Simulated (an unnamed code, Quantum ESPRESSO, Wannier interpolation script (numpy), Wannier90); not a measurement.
# Spin Hall response of TaN, part 2 of 2

Wanted: a Wannier model of TaN with spin–orbit coupling and its spin Hall conductivity.

unnamed code; PBE, plane waves, spinors with spin–orbit coupling; Wannier interpolation.

So far. Step 2 (Self-consistent run): The run, held to time reversal, converged; its Fermi energy lies at 20.25 eV on this program's zero. Step 3 (Overlaps and projections): The run wrote the overlaps, projections and energies for the next step.

### 5. A variant

Level of this step: Wannier interpolation of PBE plane-wave DFT on spinors with spin-orbit coupling, norm-conserving fully relativistic potentials; rigid bands, intrinsic parts (Wannier interpolation script (numpy)).

One choice of the model is changed to see whether the results hang on it: neither subspace iterations nor spread descent (projections alone).

Input file berry.in:

```
seed = w
model = projections
fermi_energy = 20.25466
temperature = 100
threads = 2
electrons = 10
meshes = 35 35 35  80 80 80
reduce_mesh = true
outer_window = 2.19 36.66
frozen_window = 2.19 23.25
start = atomic
broadening = 0.2
spread_steps = 0
subspace_iterations = 0
bands_file = bands.tsv
path = 0 0 0  0.5 -0 0  0.33333333 0.33333333 0  0 0 0  0 0 0.5  0.5 -0 0.5
check_window = 1.5
```

Run with:

```sh
$ python berry.py berry.in
```

Output:

```text
Wannier interpolation of Berry-phase quantities

 bands 36, functions 20, k-points 125 (5 5 5), neighbours 8
 states in the outer window: 22 to 27; frozen: 10 to 14
 subspace: Omega_I = 21.2453 A^2 [...]; least singular value of the projections 2.60e-01; [...]; share on the trial orbitals 0.9961
 total spread 27.5930 A^2
   n      centre (A)                     spread (A^2)
   1    0.0000    1.6963    1.4415     3.0709
   2    0.0000    1.6963    1.4415     3.0709
   3    0.0000    1.6963    1.4415     1.4052
   4    0.0000    1.6963    1.4415     1.4052
   5    0.0000    1.6350    1.4415     1.2391
   6    0.0000    1.6350    1.4415     1.2391
[...]
sums are averaged over 24 operations of the point group (12 with time reversal)
 Fermi level of the model for 10 electrons at 100 K: 20.2980 eV (+43 meV from the typed one)

 bands on the path within 1.5 eV of the Fermi level: miss against the run's own, r.m.s. 139.4 meV, largest 817 meV (286 levels)
 model ready after 1 s

 anomalous Hall conductivity at the Fermi level (S/cm)
   mesh            T = 0: yz          zx          xy    |  T: yz          zx          xy       seconds   points summed
   35   35   35          0.0         0.0         0.0  |         0.0         0.0         0.0      13.5     42875
   80   80   80          0.0         0.0         0.0  |         0.0         0.0         0.0      10.6     33750
 mesh 35 35 35: spin Hall z:xy x:yz y:zx    -388.8     -44.5      66.1; orbital    2230.6     948.0    1058.2; Nernst   0.000   0.000   0.000
 mesh 80 80 80: spin Hall z:xy x:yz y:zx    -384.4     -53.5      69.9; orbital    2229.5     948.3    1060.3; Nernst   0.000   0.000   0.000
 largest part removed by the averaging on the shifted mesh 35 35 35 (noise of model and mesh): ahc 3, shc 14, ohc 7

 at the Fermi level, T = 100 K: states below 10.000, density of states 0.242 /eV a cell
[...]
plasma energies xx yy zz (eV):    1.444    1.444    0.838
[...]
spin Hall conductivity ((hbar/e) S/cm); rows current, columns field
   x         0.0        0.0        0.0
             0.0        0.0      -53.5
             0.0      -69.9        0.0
   y         0.0        0.0       53.5
             0.0        0.0        0.0
            69.9        0.0        0.0
   z         0.0     -384.4        0.0
           384.4        0.0        0.0
             0.0        0.0        0.0
 orbital (atom-centred) Hall conductivity ((hbar/e) S/cm); rows current, columns field
   x         0.0        0.0        0.0
             0.0        0.0      948.3
             0.0    -1060.3        0.0
   y         0.0        0.0     -948.3
             0.0        0.0        0.0
          1060.3        0.0        0.0
   z         0.0     2229.5        0.0
         -2229.5        0.0        0.0
             0.0        0.0        0.0
[...]
done after 26 s
```

The job ended after 26 s (2 threads of Arm Neoverse V2, shared host; peak memory 0.23 GiB).

Numbers from this step:

```yaml
gauge_invariant_spread: 21.25 Å²
miss_along_the_path_near_the_fermi_energy_r_m_s: 0.1394 eV
miss_along_the_path_near_the_fermi_energy_largest: 0.8168 eV
total_spread: 27.59 Å²
```

The miss along the path goes from 72 to 139 meV r.m.s. That is beyond the limits, so its sums don't count.

### 6. Another try

One choice of the model is changed to see whether the results hang on it: no averaging over the point group.

Input file berry.in:

```
seed = w
model = projections
fermi_energy = 20.25466
temperature = 100
threads = 2
electrons = 10
meshes = 35 35 35
outer_window = 2.19 36.66
frozen_window = 2.19 23.25
subspace_iterations = 15
spread_steps = 150
start = atomic
broadening = 0.2
symmetrise = false
reduce_mesh = false
bands_file = bands.tsv
path = 0 0 0  0.5 -0 0  0.33333333 0.33333333 0  0 0 0  0 0 0.5  0.5 -0 0.5
check_window = 1.5
```

Run with:

```sh
$ python berry.py berry.in
```

Output:

```text
Wannier interpolation of Berry-phase quantities

 bands 36, functions 20, k-points 125 (5 5 5), neighbours 8
 states in the outer window: 22 to 27; frozen: 10 to 14
 subspace: Omega_I = 20.7680 A^2 after 15 iterations; least singular value of the projections 2.57e-01; spread descent 75 steps; share on the trial orbitals 0.9929
 total spread 23.7942 A^2
   n      centre (A)                     spread (A^2)
   1    0.0000    1.9029    1.4415     1.8572
   2    0.0000    1.9029    1.4415     1.8572
   3    0.0000    1.6931    1.4415     1.5849
   4    0.0000    1.6931    1.4415     1.5849
   5    0.0000    1.6366    1.4415     1.1661
   6    0.0000    1.6366    1.4415     1.1661
[...]
sums are averaged over 1 operations of the point group (0 with time reversal)
 Fermi level of the model for 10 electrons at 100 K: 20.2580 eV (+3 meV from the typed one)

 bands on the path within 1.5 eV of the Fermi level: miss against the run's own, r.m.s. 72.4 meV, largest 318 meV (277 levels)
 model ready after 13 s

 anomalous Hall conductivity at the Fermi level (S/cm)
   mesh            T = 0: yz          zx          xy    |  T: yz          zx          xy       seconds   points summed
   35   35   35         -0.3         2.4        -3.7  |         0.5        -0.3        -1.4      13.6     42875
 mesh 35 35 35: spin Hall z:xy x:yz y:zx    -549.1     -10.8       4.5; orbital    2466.4     976.8    1038.1; Nernst   0.006  -0.018   0.000
 largest part removed by the averaging on the shifted mesh 35 35 35 (noise of model and mesh): ahc 0, shc 0, ohc 0

 at the Fermi level, T = 100 K: states below 10.000, density of states 0.064 /eV a cell
 anomalous Nernst conductivity yz zx xy (A/(m K)):     0.006    -0.018     0.000
 plasma energies xx yy zz (eV):    0.647    0.617    0.638
[...]
spin Hall conductivity ((hbar/e) S/cm); rows current, columns field
   x         3.0        0.9       -0.3
            -0.3        0.1      -10.8
             1.3      -13.0        0.1
   y         0.3       -0.1       17.0
             2.7        0.9       -0.2
             4.5       -1.4        0.1
   z         2.0     -549.1       -0.2
           537.7       -2.0        0.1
             0.2       -0.8        0.2
 orbital (atom-centred) Hall conductivity ((hbar/e) S/cm); rows current, columns field
   x        -0.8        1.1       -1.5
             0.8       -1.0      976.8
            -1.8    -1029.0        0.7
   y         0.8       -1.1     -960.1
             0.0       -0.8        1.1
          1038.1        1.8       -0.1
   z         2.4     2466.4        0.3
         -2323.9       -3.1        0.1
            -0.2       -0.1        0.0
 Berry curvature dipole D_ab:   0.0017   0.0023   0.0024   0.0022  -0.0001   0.0066   0.0007  -0.0045  -0.0052

[...]
done after 26 s
```

Wall time 26 s (2 threads); peak memory 0.23 GiB; 48 s of CPU time.

Numbers from this step:

```yaml
gauge_invariant_spread: 20.77 Å²
miss_along_the_path_near_the_fermi_energy_r_m_s: 0.07243 eV
miss_along_the_path_near_the_fermi_energy_largest: 0.3185 eV
total_spread: 23.79 Å²
```

The miss along the path goes from 72 to 72 meV r.m.s. That is beyond the limits, so its sums don't count.

### 7. Outcome

| Property | Result |
| --- | --- |
| Hall conductivities | none obtained |

What this shows: No Hall value is taken from this chain: the model missed its limits, as told above.

[Logs and program files are shortened in this print: banners, set-up blocks, solver, clock and traceback lines can be left out without a mark of their own.]

[Logs are printed without paths, hosts, clocks, repeated set-up lines and the standing remarks that a program may print on its own settings, such as how far it seeks lower states.]

[Hosts, paths, dates, database ids (printed as entryN), source tags and the programs' standing remarks are cut or masked in the printed files.]

[Where a cell is said to come from a database of computed structures, the database is the Materials Project.]

[Lattice constants of own cells that a recipe calls measured were typed without a cited source.]

[This study's Quantum ESPRESSO runs used version 7.5.]
